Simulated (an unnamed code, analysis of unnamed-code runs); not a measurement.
## Does the charge change how O moves in AlBO3 (R-3c)?

Aim: compare the barrier of one jump in AlBO3 (R-3c) across charge states. The case: V_O hop (2.4 Å), in a cell of 80 host atoms with 1 O taken out.

Main program and level: analysis of the unnamed code runs 0.2.0; migration barriers of one hop by charge state from climbing-image bands, PBEsol; no image-charge correction, which largely cancels along a path.

**1. The starting structure**

The cell holds 79 atoms: 16 Al, 16 B and 47 O. Cell: a = 10.516 Å, b = 10.516 Å, c = 10.516 Å, α = 50.4°, β = 50.4°, γ = 50.4°. It derives from AlBO3 (space group R-3c). Nearest the centre at fractional (0.702, 0.548, 0.125): B62 at 0.69 Å, O79 at 1.19 Å, O26 at 2.07 Å, Al21 at 2.32 Å, Al42 at 2.32 Å, O45 at 2.40 Å, O46 at 2.45 Å, O67 at 2.45 Å.

As a file:

```xyz
79
Lattice="4.4753 2.5838 9.1583 -4.4753 2.5838 9.1583 0.0000 -5.1676 9.1583" Properties=species:S:1:pos:R:3 pbc="T T T"
Al    0.0000    0.0000    0.0000
Al    0.0000    0.0000    6.8687
B     0.0000    0.0000    3.4343
B     0.0000    0.0000   10.3030
O    -1.5468    0.0953    8.0135
O     0.8560    1.2919    8.0135
O    -0.6908    1.3872    5.7239
O     1.5468   -0.0953    5.7239
O    -0.8560   -1.2919    5.7239
O     0.6908   -1.3872    8.0135
Al    0.0000   -2.5838    4.5791
Al    0.0000   -2.5838   11.4478
B     0.0000   -2.5838    8.0135
B     0.0000   -2.5838   14.8822
O    -1.5468   -2.4885   12.5926
O     0.8560   -1.2919   12.5926
O    -0.6908   -1.1966   10.3030
O     1.5468   -2.6791   10.3030
O    -0.8560   -3.8757   10.3030
O     0.6908   -3.9711   12.5926
Al   -2.2377    1.2919    4.5791
Al   -2.2377    1.2919   11.4478
B    -2.2377    1.2919    8.0135
B    -2.2377    1.2919   14.8822
O    -3.7845    1.3872   12.5926
O    -1.3817    2.5838   12.5926
O    -2.9285    2.6791   10.3030
O    -0.6908    1.1966   10.3030
O    -3.0936    0.0000   10.3030
O    -1.5468   -0.0953   12.5926
Al   -2.2377   -1.2919    9.1583
Al   -2.2377   -1.2919   16.0270
B    -2.2377   -1.2919   12.5926
B    -2.2377   -1.2919   19.4613
O    -3.7845   -1.1966   17.1717
O    -1.3817    0.0000   17.1717
O    -2.9285    0.0953   14.8822
O    -0.6908   -1.3872   14.8822
O    -3.0936   -2.5838   14.8822
O    -1.5468   -2.6791   17.1717
Al    2.2377    1.2919    4.5791
Al    2.2377    1.2919   11.4478
B     2.2377    1.2919    8.0135
B     2.2377    1.2919   14.8822
O     3.0936    2.5838   12.5926
O     1.5468    2.6791   10.3030
O     3.7845    1.1966   10.3030
O     1.3817    0.0000   10.3030
O     2.9285   -0.0953   12.5926
Al    2.2377   -1.2919    9.1583
Al    2.2377   -1.2919   16.0270
B     2.2377   -1.2919   12.5926
B     2.2377   -1.2919   19.4613
O     0.6908   -1.1966   17.1717
O     3.0936    0.0000   17.1717
O     1.5468    0.0953   14.8822
O     3.7845   -1.3872   14.8822
O     1.3817   -2.5838   14.8822
O     2.9285   -2.6791   17.1717
Al    0.0000    2.5838    9.1583
Al    0.0000    2.5838   16.0270
B     0.0000    2.5838   12.5926
B     0.0000    2.5838   19.4613
O    -1.5468    2.6791   17.1717
O     0.8560    3.8757   17.1717
O    -0.6908    3.9711   14.8822
O     1.5468    2.4885   14.8822
O    -0.8560    1.2919   14.8822
O     0.6908    1.1966   17.1717
Al    0.0000    0.0000   13.7374
Al    0.0000    0.0000   20.6061
B     0.0000    0.0000   17.1717
B     0.0000    0.0000   24.0404
O    -1.5468    0.0953   21.7509
O     0.8560    1.2919   21.7509
O    -0.6908    1.3872   19.4613
O     1.5468   -0.0953   19.4613
O    -0.8560   -1.2919   19.4613
O     0.6908   -1.3872   21.7509
```

The cell's shortest repeat is 9.0 Å.

**2. The bands**

Climbing-image bands with the unnamed code at one point at (¼, ¼, ¼), on 4 threads of Intel Xeon Platinum 8559C (Emerald Rapids), shared host:

| charge | moment (μB) | images | iterations | energies along the band (eV) | time |
| --- | --- | --- | --- | --- | --- |
| +2 | 0 | 5 | 19 | 0.00, 0.37, 1.09, 1.45, 1.07, 0.46, 0.00 | 7.8 min |
| 0 | 0 | 5 | 14 | 0.00, 1.56, 4.16, 2.92, 1.83, 0.64, 0.00 | 5.7 min |

**3. Barriers and rates**

Arrhenius rates with an assumed prefactor of 1e13 per second. The hop rate by temperature:

| temperature (K) | charge +2 (1/s) | charge +0 (1/s) |
| --- | --- | --- |
| 200 | 3.3e-24 | 1.7e-92 |
| 300 | 4.7e-12 | 1.4e-57 |
| 400 | 5.7e-6 | 4.1e-40 |
| 600 | 6.88 | 1.2e-22 |
| 800 | 7551 | 6.4e-14 |
| 1000 | 5.0e5 | 1.1e-8 |

**4. Summary of results**

```json
{
  "barrier at charge plus 2": "1.45 eV",
  "barrier at charge 0": "4.16 eV"
}
```

What this shows: The barrier is lowest at charge +2 (1.45 eV) and highest at 0 (4.16 eV). No image-charge correction is applied. The order of the top as a saddle was not checked for all atoms, so a bent path could be lower. Keep in mind: one k-point off the zone centre stands for the whole zone; periodic copies of the defect are only 9.0 Å apart.

[Logs are printed without paths, hosts, clocks, repeated set-up lines and the standing remarks that a program may print on its own settings, such as how far it seeks lower states.]

[Hosts, paths, dates, database ids (printed as entryN), source tags and the programs' standing remarks are cut or masked in the printed files.]
